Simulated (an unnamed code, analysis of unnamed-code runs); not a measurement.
## V_C-Ir_B (0) in a 60-atom cell of MgB2C2 (Pnnm)

How does the lattice of MgB2C2 (Pnnm) respond to V_C-Ir_B at charge 0, and which states lie at the filling edge? The model is a cell of 60 host atoms with 1 site emptied and 1 Ir put on a site of the host.

Program: the unnamed code. Level of theory: plane-wave PAW DFT, PBEsol; relaxation and single points of a defect supercell. Results are calculated unless marked as measured.

### Step 1. The starting structure

The cell holds 59 atoms: 12 Mg, 23 B, 23 C and 1 Ir. Cell: a = 8.528 Å, b = 8.528 Å, c = 8.298 Å, α = 90.0°, β = 90.0°, γ = 65.6°. It derives from MgB2C2 (space group Pnnm). Nearest the centre at fractional (0.598, 0.648, 0.500): Ir28 at 0.79 Å, B48 at 2.08 Å, B29 at 2.08 Å, C59 at 2.09 Å, C39 at 2.09 Å, Mg43 at 2.25 Å, Mg24 at 2.25 Å, Mg22 at 2.77 Å.

As a file:

```xyz
59
Lattice="4.6171 7.1705 0.0000 -4.6171 7.1705 0.0000 0.0000 0.0000 8.2978" Properties=species:S:1:pos:R:3 pbc="T T T"
Mg   -2.3086    3.5853    1.3830
Mg    2.3086    3.5853    1.3830
Mg    0.0000    0.0000    0.0000
Mg    0.0000    7.1705    0.0000
B    -0.5350    5.2316    1.3830
B    -0.5350   12.4022    1.3830
B     0.5350    1.9389    1.3830
B     0.5350    9.1095    1.3830
B    -1.7736    8.8169    0.0000
B     2.8435    8.8169    0.0000
B    -2.8435    5.5242    0.0000
B     1.7736    5.5242    0.0000
C    -0.9958    1.5834    1.3830
C    -0.9958    8.7539    1.3830
C     0.9958    5.5872    1.3830
C     0.9958   12.7577    1.3830
C    -1.3127    5.1686    0.0000
C     3.3044    5.1686    0.0000
C    -3.3044    9.1724    0.0000
C     1.3127    9.1724    0.0000
Mg   -2.3086    3.5853    4.1489
Mg    2.3086    3.5853    4.1489
Mg    0.0000    0.0000    2.7659
Mg    0.0000    7.1705    2.7659
B    -0.5350    5.2316    4.1489
B    -0.5350   12.4022    4.1489
B     0.5350    1.9389    4.1489
Ir    0.5350    9.1095    4.1489
B    -1.7736    8.8169    2.7659
B     2.8435    8.8169    2.7659
B    -2.8435    5.5242    2.7659
B     1.7736    5.5242    2.7659
C    -0.9958    1.5834    4.1489
C     0.9958    5.5872    4.1489
C     0.9958   12.7577    4.1489
C    -1.3127    5.1686    2.7659
C     3.3044    5.1686    2.7659
C    -3.3044    9.1724    2.7659
C     1.3127    9.1724    2.7659
Mg   -2.3086    3.5853    6.9148
Mg    2.3086    3.5853    6.9148
Mg    0.0000    0.0000    5.5318
Mg    0.0000    7.1705    5.5318
B    -0.5350    5.2316    6.9148
B    -0.5350   12.4022    6.9148
B     0.5350    1.9389    6.9148
B     0.5350    9.1095    6.9148
B    -1.7736    8.8169    5.5318
B     2.8435    8.8169    5.5318
B    -2.8435    5.5242    5.5318
B     1.7736    5.5242    5.5318
C    -0.9958    1.5834    6.9148
C    -0.9958    8.7539    6.9148
C     0.9958    5.5872    6.9148
C     0.9958   12.7577    6.9148
C    -1.3127    5.1686    5.5318
C     3.3044    5.1686    5.5318
C    -3.3044    9.1724    5.5318
C     1.3127    9.1724    5.5318
```

Known beforehand: the electronic dielectric constant, (10.49, 6.47, 9.36), and the static one, (15.97, 10.30, 13.23), from a response run on this crystal (DFPT, PBEsol) at that run's own cell.

The cell's shortest repeat is 8.3 Å.

The run is spin-polarised, with the moment locked to 2 μB.

### Step 2. Relaxing the atoms, PBEsol

Random displacements of about 0.05 Å break the site symmetry at the start, so that the relaxation can reach a distorted minimum if there is one. Forces are taken at the zone centre alone. The moment is locked at 2 μB to get this spin state; other moments, where tried, are runs of their own.

Input file q0_M2.relax_smeared/input.yaml:

```yaml
crystal:
  lattice:
    - [4.61713647, 7.17054466, 0.0]
    - [-4.61713647, 7.17054466, 0.0]
    - [0.0, 0.0, 2.76592291]
  atoms:
    - { symbol: Mg, position: [0.0, 0.5, 0.5] }
    - { symbol: Mg, position: [0.5, 0.0, 0.5] }
    - { symbol: Mg, position: [0.0, 0.0, 0.0] }
    - { symbol: Mg, position: [0.5, 0.5, 0.0] }
    - { symbol: B, position: [0.30686821, 0.42273103, 0.5] }
    - { symbol: B, position: [0.80686821, 0.92273103, 0.5] }
    - { symbol: B, position: [0.19313179, 0.07726897, 0.5] }
    - { symbol: B, position: [0.69313179, 0.57726897, 0.5] }
    - { symbol: B, position: [0.42273103, 0.80686821, 0.0] }
    - { symbol: B, position: [0.92273103, 0.30686821, 0.0] }
    - { symbol: B, position: [0.07726897, 0.69313179, 0.0] }
    - { symbol: B, position: [0.57726897, 0.19313179, 0.0] }
    - { symbol: C, position: [0.002565, 0.21825059, 0.5] }
    - { symbol: C, position: [0.502565, 0.71825059, 0.5] }
    - { symbol: C, position: [0.497435, 0.28174941, 0.5] }
    - { symbol: C, position: [0.997435, 0.78174941, 0.5] }
    - { symbol: C, position: [0.21825059, 0.502565, 0.0] }
    - { symbol: C, position: [0.71825059, 0.002565, 0.0] }
    - { symbol: C, position: [0.28174941, 0.997435, 0.0] }
    - { symbol: C, position: [0.78174941, 0.497435, 0.0] }
  supercell: [1, 1, 3]
  defects: [{ vacancy: 33 }, { substitution: { at: 27, symbol: Ir } }]
basis:
  ecutwfc: 420
  xc_grid: 2
hamiltonian:
  xc: pbesol
  pseudopotentials: { kind: paw, paw: { folder: soft_1 }, xc_functional: pbe }
kpoints:
  mp_grid: { grid: [1, 1, 1] }
magnetization:
  spin_polarized: true
  initial_magnetization: 2
  spin_locking: { lock_magnetization: hard }
scf:
  occupations: { method: fermi_dirac, width: 0.01 }
  max_iter: 100
output:
  forces: true
  charged_corrections:
    epsilon: [10.49, 6.47, 9.36]
    static_epsilon: [15.97, 10.3, 13.23]
    defect_position: [0.597848, 0.64776, 0.5]
relax:
  f_tol: 0.01
  max_steps: 80
  random_displacement: { amplitude: 0.05, seed: 5013 }
checkpoint:
  write: "../q0_M2.relax_smeared.run"
  compress: false
  write_wavefunctions: true
  write_every: 100000
```

On the command line:

```bash
> dft run input.yaml --threads 4 --pin off --max-ram 7536MiB --backend cpu --events-out ev --progress --plain --runs-dir out
```

Numbers of over 12 decimals in the logs are rounded to 6 here.

What it wrote:

```text
[... repeated set-up lines and file paths are left out, and long positions are rounded to six places ...]
Engine: dft, aarch64-unknown-linux-gnu
Pseudopotentials: kind: paw
Pseudopotential: Mg, paw, valence charge 10, recommended cutoff 420 eV (normal), soft_1/Mg.paw
Pseudopotential: B, paw, valence charge 3, recommended cutoff 420 eV (normal), soft_1/B.paw
Pseudopotential: C, paw, valence charge 4, recommended cutoff 420 eV (normal), soft_1/C.paw
Pseudopotential: Ir, paw, valence charge 17, recommended cutoff 420 eV (normal), soft_1/Ir.paw
Functional definition: PBEsol
  exchange = pbesol_x
  correlation = pbesol_c
Crystal: 59 atoms, lattice volume = 549.435 Å³
Basis set: ecut = 420 eV, 10723 PW (Γ), exchange–correlation on 120×120×120 points (8 copies of the dense FFT grid, shifted against one another)
Bands: 209, of which v1, the nominal top of the filled ones, is band 149 counted from 1 (148 counted from 0)
Symmetry: 1 space group operations
k-points: 1
Non-local potential: Mg, projectors of the file, l = 0: 3, l = 1: 2, l = 2: 1
Non-local potential: B, projectors of the file, l = 0: 2, l = 1: 2, l = 2: 1
Non-local potential: C, projectors of the file, l = 0: 2, l = 1: 2, l = 2: 1
Non-local potential: Ir, projectors of the file, l = 0: 3, l = 1: 2, l = 2: 2, l = 3: 1
PAW form: soft (Blöchl's): semilocal exchange-correlation on the pseudo side does not see the compensation charge
PAW frozen core: Mg, regenerated for the run's functional, and the local potential with it (the file was generated under x = pbe(κ = 0.804, μ = 0.219515), c = pbe(β = 0.066725))
PAW frozen core: B, regenerated for the run's functional, and the local potential with it (the file was generated under x = pbe(κ = 0.804, μ = 0.219515), c = pbe(β = 0.066725))
PAW frozen core: C, regenerated for the run's functional, and the local potential with it (the file was generated under x = pbe(κ = 0.804, μ = 0.219515), c = pbe(β = 0.066725))
PAW frozen core: Ir, regenerated for the run's functional, and the local potential with it (the file was generated under x = pbe(κ = 0.804, μ = 0.219515), c = pbe(β = 0.066725))
PAW one-centre angular grid: Mg, 110 points (default); XC on 64 Gauss nodes
PAW one-centre angular grid: B, 110 points (default); XC on 64 Gauss nodes
PAW one-centre angular grid: C, 110 points (default); XC on 64 Gauss nodes
PAW one-centre angular grid: Ir, 590 points (default); XC on 64 Gauss nodes
Initial density: superposition of atomic densities (chi_scale 0.1, normalization cell, long waves kept (reshape's long-wave potential 0.09 eV rms))
Starting moments: Σ|m| = 2 μB on 59 of 59 sites
Initial wavefunctions: pseudopotential atomic-orbital guess
Functional: x = pbesol(κ = 0.804, μ = 0.123457), c = pbesol(β = 0.046)
SCF iter   1: F=—  HF=-43608.637835 eV  |F-HF|=—  |Δ(HF+E_count)|=         —  Δρ=4.14e-2 (↑4.14e-2 ↓4.07e-2)  dr2=3.53e1  dr2_m=9.79e-2  M=2.000 μB ∫|m|=2.013 μB  β_m=0.30  ethr=3.10e-3  ⟨swp⟩=6.0  Hψ=1738  notcnv=0  defer=32
preconditioner: auto → Resta (q_TF=auto, 2.464 Å⁻¹)  ε∞=4.5  [insulator: Δε(μ)=0.128 eV  Ē_g=11.867 eV  σ=0.010 eV  W_gap=1.00  n_scr=148 (ndim 8)  ℏωp=22.1 eV  f_vac=0.000  D(μ)=0.34/eV (n_scr^D=0)  ε∞_Penn≈4.5]
spin=Collinear: Resta preconditioning applied to the charge; magnetization (m = ρ↑ − ρ↓) channel mixes plain (no charge-response kernel on spin).
SCF iter   2: F=—  HF=-43757.800907 eV  |F-HF|=—  |Δ(HF+E_count)|=    1.49e2  Δρ=3.17e-2 (↑3.11e-2 ↓3.17e-2)  dr2=2.28e1  dr2_m=3.81e-2  M=2.000 μB ∫|m|=2.009 μB  β_m=0.65  ethr=3.10e-3  ⟨swp⟩=3.0  Hψ=685  notcnv=0  defer=108
SCF iter   3: F=—  HF=-43925.252367 eV  |F-HF|=—  |Δ(HF+E_count)|=    1.67e2  Δρ=8.91e-3 (↑8.05e-3 ↓8.91e-3)  dr2=4.15e0  dr2_m=2.59e-2  M=2.000 μB ∫|m|=2.137 μB  β_m=0.82  ethr=3.10e-3  ⟨swp⟩=3.0  Hψ=631  notcnv=0  defer=108
SCF iter   4: F=—  HF=-43925.023258 eV  |F-HF|=—  |Δ(HF+E_count)|=   2.29e-1  Δρ=4.08e-3 (↑3.89e-3 ↓4.08e-3)  dr2=6.54e-1  dr2_m=1.99e-2  M=2.000 μB ∫|m|=2.096 μB  β_m=0.84  ethr=1.39e-3  ⟨swp⟩=2.0  Hψ=494  notcnv=0  defer=109
SCF iter   5: F=—  HF=-43924.951052 eV  |F-HF|=—  |Δ(HF+E_count)|=   7.22e-2  Δρ=3.12e-3 (↑3.12e-3 ↓2.29e-3)  dr2=1.67e-1  dr2_m=1.48e-2  M=2.000 μB ∫|m|=2.115 μB  β_m=0.92  ethr=2.20e-4  ⟨swp⟩=2.0  Hψ=547  notcnv=0  defer=109
SCF iter   6: F=—  HF=-43924.945901 eV  |F-HF|=—  |Δ(HF+E_count)|=         —  Δρ=2.13e-3 (↑2.13e-3 ↓7.45e-4)  dr2=8.10e-2  dr2_m=5.31e-3  M=2.000 μB ∫|m|=2.106 μB  β_m=0.92  ethr=5.60e-5  ⟨swp⟩=3.0  Hψ=660  notcnv=0  defer=109
Mixer restart at iter 6: flushing history
SCF iter   7: F=—  HF=-43924.953261 eV  |F-HF|=—  |Δ(HF+E_count)|=   7.36e-3  Δρ=1.00e-3 (↑1.00e-3 ↓4.77e-4)  dr2=3.13e-2  dr2_m=9.52e-4  M=2.000 μB ∫|m|=2.115 μB  β_m=0.77  ethr=2.72e-5  ⟨swp⟩=4.5  Hψ=637  notcnv=0  defer=107
SCF iter   8: F=—  HF=-43924.953170 eV  |F-HF|=—  |Δ(HF+E_count)|=   9.11e-5  Δρ=1.91e-4 (↑1.91e-4 ↓1.09e-4)  dr2=4.82e-4  dr2_m=4.10e-5  M=2.000 μB ∫|m|=2.111 μB  β_m=0.84  ethr=1.05e-5  ⟨swp⟩=2.5  Hψ=548  notcnv=0  defer=107
SCF iter   9: F=—  HF=-43924.953319 eV  |F-HF|=—  |Δ(HF+E_count)|=   1.49e-4  Δρ=1.01e-4 (↑1.01e-4 ↓4.31e-5)  dr2=1.18e-4  dr2_m=1.15e-5  M=2.000 μB ∫|m|=2.111 μB  β_m=0.84  ethr=1.62e-7  ⟨swp⟩=2.0  Hψ=689  notcnv=0  defer=107
SCF iter  10: F=—  HF=-43924.953340 eV  |F-HF|=—  |Δ(HF+E_count)|=   2.13e-5  Δρ=2.52e-5 (↑2.52e-5 ↓1.54e-5)  dr2=7.83e-6  dr2_m=1.03e-6  M=2.000 μB ∫|m|=2.112 μB  β_m=0.92  ethr=3.95e-8  ⟨swp⟩=2.0  Hψ=690  notcnv=0  defer=107
SCF iter  11: F=—  HF=-43924.953342 eV  |F-HF|=—  |Δ(HF+E_count)|=   1.89e-6  Δρ=4.48e-6 (↑4.48e-6 ↓3.56e-6)  dr2=4.58e-7  dr2_m=2.33e-8  M=2.000 μB ∫|m|=2.112 μB  β_m=0.94  ethr=2.63e-9  ⟨swp⟩=2.0  Hψ=628  notcnv=0  defer=107
SCF iter  12: F=-43924.953342 eV  HF=-43924.953342 eV  |F-HF|=1.99e-8  |Δ(HF+E_count)|=   1.29e-7  Δρ=1.57e-6 (↑1.57e-6 ↓1.08e-6)  dr2=4.75e-8  dr2_m=3.14e-9  M=2.000 μB ∫|m|=2.112 μB  ethr=1.54e-10  ⟨swp⟩=1.5  Hψ=1141  notcnv=0
SCF 1 converged in 12 iterations: F = -43924.953342 eV  dr2 = 4.75e-8
  greatest PAW one-centre occupation: 1.005 electrons in one spin orbital (limit 2), on the Ir atom at site 27 (counted from 0), in its partial waves of l = 1
relax step   1: F+E_penalty+E_count = -43924.95334221 eV  Δ(F+E_penalty+E_count) = +0.000e0 eV  max|allowed force component| = 2.475e1 eV/Å  Δτ_max = 0.0000 Å  (12 SCF iters, dr2 threshold 2.50e-6 eV, accepted)
[... the SCF cycles and remarks between the steps are left out from here to the last step ...]
relax step   2: F+E_penalty+E_count = -43931.76711857 eV  Δ(F+E_penalty+E_count) = -6.814e0 eV  max|allowed force component| = 1.075e1 eV/Å  Δτ_max = 0.1947 Å  (6 SCF iters, dr2 threshold 1.00e-4 eV, accepted)
relax step   3: F+E_penalty+E_count = -43933.59714882 eV  Δ(F+E_penalty+E_count) = -1.830e0 eV  max|allowed force component| = 6.721e0 eV/Å  Δτ_max = 0.2000 Å  (7 SCF iters, dr2 threshold 1.00e-4 eV, accepted)
relax step   4: F+E_penalty+E_count = -43934.65624963 eV  Δ(F+E_penalty+E_count) = -1.059e0 eV  max|allowed force component| = 2.036e0 eV/Å  Δτ_max = 0.1949 Å  (8 SCF iters, dr2 threshold 1.00e-4 eV, accepted)
relax step   5: F+E_penalty+E_count = -43934.94621837 eV  Δ(F+E_penalty+E_count) = -2.900e-1 eV  max|allowed force component| = 3.172e-1 eV/Å  Δτ_max = 0.1178 Å  (6 SCF iters, dr2 threshold 1.00e-4 eV, accepted)
relax step   6: F+E_penalty+E_count = -43934.97565008 eV  Δ(F+E_penalty+E_count) = -2.943e-2 eV  max|allowed force component| = 2.553e-1 eV/Å  Δτ_max = 0.1033 Å  (7 SCF iters, dr2 threshold 6.29e-6 eV, accepted)
relax step   7: F+E_penalty+E_count = -43934.99935617 eV  Δ(F+E_penalty+E_count) = -2.371e-2 eV  max|allowed force component| = 8.378e-2 eV/Å  Δτ_max = 0.0330 Å  (7 SCF iters, dr2 threshold 4.07e-6 eV, accepted)
relax step   8: F+E_penalty+E_count = -43935.00091051 eV  Δ(F+E_penalty+E_count) = -1.554e-3 eV  max|allowed force component| = 2.383e-2 eV/Å  Δτ_max = 0.0127 Å  (5 SCF iters, dr2 threshold 7.56e-7 eV, accepted)
SCF iter   1: F=—  HF=-43935.000921 eV  |F-HF|=—  |Δ(HF+E_count)|=         —  Δρ=9.99e-5 (↑9.85e-5 ↓9.99e-5)  dr2=1.58e-4  dr2_m=2.72e-6  M=2.000 μB ∫|m|=2.111 μB  β_m=0.65  ethr=6.37e-7  ⟨swp⟩=4.0  Hψ=892  notcnv=0  defer=106
SCF iter   2: F=—  HF=-43935.001112 eV  |F-HF|=—  |Δ(HF+E_count)|=   1.92e-4  Δρ=3.89e-5 (↑3.77e-5 ↓3.89e-5)  dr2=2.27e-5  dr2_m=4.87e-7  M=2.000 μB ∫|m|=2.111 μB  β_m=0.65  ethr=5.31e-8  ⟨swp⟩=2.0  Hψ=553  notcnv=0  defer=106
SCF iter   3: F=—  HF=-43935.001110 eV  |F-HF|=—  |Δ(HF+E_count)|=   2.05e-6  Δρ=6.08e-6 (↑5.47e-6 ↓6.08e-6)  dr2=5.71e-7  dr2_m=1.13e-8  M=2.000 μB ∫|m|=2.111 μB  β_m=0.78  ethr=7.62e-9  ⟨swp⟩=2.0  Hψ=636  notcnv=0  defer=106
SCF iter   4: F=—  HF=-43935.001110 eV  |F-HF|=—  |Δ(HF+E_count)|=   1.56e-7  Δρ=1.36e-6 (↑1.20e-6 ↓1.36e-6)  dr2=3.33e-8  dr2_m=7.76e-10  M=2.000 μB ∫|m|=2.111 μB  β_m=0.89  ethr=1.92e-10  ⟨swp⟩=2.0  Hψ=646  notcnv=0  defer=106
SCF iter   5: F=-43935.001110 eV  HF=-43935.001111 eV  |F-HF|=2.62e-8  |Δ(HF+E_count)|=   1.39e-8  Δρ=1.01e-6 (↑5.57e-7 ↓1.01e-6)  dr2=3.00e-8  dr2_m=4.83e-10  M=2.000 μB ∫|m|=2.111 μB  ethr=1.12e-11  ⟨swp⟩=2.0  Hψ=1137  notcnv=0
SCF 9 converged in 5 iterations: F = -43935.001110 eV  dr2 = 3.00e-8
relax step   9: F+E_penalty+E_count = -43935.00111048 eV  Δ(F+E_penalty+E_count) = -2.000e-4 eV  max|allowed force component| = 6.762e-3 eV/Å  Δτ_max = 0.0033 Å  (5 SCF iters, accepted)
NSCF: frozen V_eff on 1 k-points
the band table was solved once a step of the walk had ended and its energy, with any forces and stress, was formed, with the checks that follow a solve (1833 applications of the Hamiltonian). They found nothing against the state; [...]
SCF converged after 5 iterations
Magnetization: 2.0000 μB (150.0000 up, 148.0000 down)
Absolute magnetization: 2.1110 μB (∫|ρ↑−ρ↓|, with the PAW one-centre terms)
Spin contamination: 0.0027 ħ² per cell (⟨S²⟩ above its minimum at these occupations)
Per-site moments (μB) at R_I (Å): [(0.000649963, 0.941441), (0.000402569, 0.951971), (0.00175058, 0.949327), [... 56 left out ...]
Free energy (F): -43935.001110 eV
Harris-Foulkes:  -43935.001111 eV  (|F-HF|=2.62e-8)
Internal energy: -43935.001110 eV  (E = F + TS)
E sigma→0 (E₀):  -43935.001110 eV
Fermi energy:    8.851120 (↑ 9.354768, ↓ 8.407182) eV
--- Per-component energies (eV) ---
  E_band       = -3905.409986
  E_kinetic    = 4565.459720
  E_local      = -25702.693673  (includes V_loc(G=0)·N_el)
  E_nonlocal   = 3262.223771
  E_hartree    = 8943.358043
  E_xc         = -2388.438660
  E_vxc        = -2906.056689  (∫ρ·V_xc dr)
  E_paw        = -16534.440866  (= ΣΔE_a)
  E_vpaw       = -1011.067658  (= ΣTr[D̂ρ^β])
  E_aug_tail   = -0.000682  (compensation charges beyond the density's cutoff)
  E_ewald      = -16082.264121
  E_core_change = 1.795358  (= ΣΔE_core)
  E_smearing   = -0.000000  (= −TS)
  E_closure    = 0.000000  (closes the sum)
  Σ components = -43935.001110   (vs F -43935.001110, Δ=0.00e0)
--- Forces (eV/Å), atoms counted from 1 ---
  atom   1  Mg    -0.00042327    -0.00020277    -0.00077780
  atom   2  Mg     0.00074134     0.00142943     0.00005440
  [... 11 atoms left out ...]
  atom  14  C     -0.00290989     0.00106530     0.00222815
  [... 7 atoms left out ...]
  atom  22  Mg     0.00066800     0.00055315     0.00015427
  [... 1 atom left out ...]
  atom  24  Mg     0.00093554     0.00024186     0.00261429
  [... 3 atoms left out ...]
  atom  28  Ir     0.00489690     0.00142324     0.00446115
  atom  29  B     -0.00017239    -0.00124447    -0.00676194
  [... 9 atoms left out ...]
  atom  39  C      0.00086392    -0.00356703    -0.00332598
  [... 3 atoms left out ...]
  atom  43  Mg    -0.00002601     0.00066444     0.00016341
  [... 4 atoms left out ...]
  atom  48  B      0.00372256    -0.00474699     0.00471700
  [... 4 atoms left out ...]
  atom  53  C     -0.00353811     0.00297130    -0.00246141
  [... 5 atoms left out ...]
  atom  59  C      0.00085654    -0.00004851    -0.00017068
  max |Σ_I F_I| component: 1.04e-4 eV/Å
--- Band table (eV) ---
  k-point 0 ↑: bands = ["-82.6452", "-66.4524", "-66.4486", "-66.4165", [... 201 left out ...] "17.2117", "17.3484", "17.4217", "17.5184"]
  k-point 0 ↓: bands = ["-82.4783", "-66.4525", "-66.4487", "-66.4158", [... 201 left out ...] "17.2362", "17.3830", "17.4507", "17.5616"]
--- Relaxed structure (9 steps of the walk, 9 accepted, 0 SCFs on fresh bases) ---
  F+E_penalty+E_count = -43935.00111048 eV   max|allowed force component| = 6.762e-3 eV/Å
  atoms:
    - { symbol: Mg, position: [0.000548, 0.497702, 0.166347] }
    - { symbol: Mg, position: [0.506095, -0.005217, 0.166338] }
    [... 11 atoms left out ...]
    - { symbol: C, position: [0.505166, 0.712979, 0.160554] }
    [... 7 atoms left out ...]
    - { symbol: Mg, position: [0.502002, -0.000608, 0.499915] }
    [... 1 atom left out ...]
    - { symbol: Mg, position: [0.500324, 0.494962, 0.331669] }
    [... 3 atoms left out ...]
    - { symbol: Ir, position: [0.630145, 0.657801, 0.499909] }
    - { symbol: B, position: [0.436736, 0.803700, 0.326934] }
    [... 9 atoms left out ...]
    - { symbol: C, position: [0.781006, 0.493137, 0.323168] }
    [... 3 atoms left out ...]
    - { symbol: Mg, position: [0.500323, 0.494947, 0.668119] }
    [... 4 atoms left out ...]
    - { symbol: B, position: [0.436739, 0.803719, 0.672931] }
    [... 4 atoms left out ...]
    - { symbol: C, position: [0.505154, 0.712976, 0.839305] }
    [... 5 atoms left out ...]
    - { symbol: C, position: [0.780944, 0.493086, 0.676696] }
```

Elapsed: 58 s, on 4 threads of Arm Neoverse V1, shared host; peak memory 1 GiB; 3.6 min of CPU time.

Step by step:

```tsv
step	energy less that of the first step (eV)	largest force component (eV/Å)
1	0.0000	24.7541
2	-6.8138	10.7494
3	-8.6438	6.7207
4	-9.7029	2.0361
5	-9.9929	0.3172
6	-10.0223	0.2553
7	-10.0460	0.0838
8	-10.0476	0.0238
9	-10.0478	0.0068
```

The atoms that moved most (Å, from the sites as typed, ahead of the random displacement, the mean shift of all atoms taken out):

```tsv
atom	dx	dy	dz	length
Ir28	-0.667	0.126	0.000	0.679
Mg21	-0.109	-0.050	0.000	0.120
B48	0.075	0.078	0.053	0.120
B29	0.075	0.077	-0.052	0.120
C59	0.012	-0.037	0.084	0.093
C39	0.012	-0.036	-0.084	0.092
B25	-0.024	-0.073	0.000	0.077
B47	0.044	-0.022	0.054	0.073
```

The largest force component ends at 0.0068 eV/Å, within the tolerance of 0.01 eV/Å. The energy fell by 10.05 eV, counted from the randomly displaced start.

The atoms nearest to the centre after the run:

```tsv
atom	distance (Å)
Ir28	0.321
B48	2.050
B29	2.051
C59	2.150
C39	2.151
Mg43	2.288
Mg24	2.289
Mg22	2.763
```

(Continued in part 2 of 2.)

[Logs are printed without paths, hosts, clocks, repeated set-up lines and the standing remarks that a program may print on its own settings, such as how far it seeks lower states.]

[Hosts, paths, dates, database ids (printed as entryN), source tags and the programs' standing remarks are cut or masked in the printed files.]

[A defect's name tells the site on which it was built; relaxed atoms can leave that site.]

[For some hosts the program warned that the k-mesh of the response run may be too coarse for force constants and the static dielectric constant; such warnings are not shown here.]
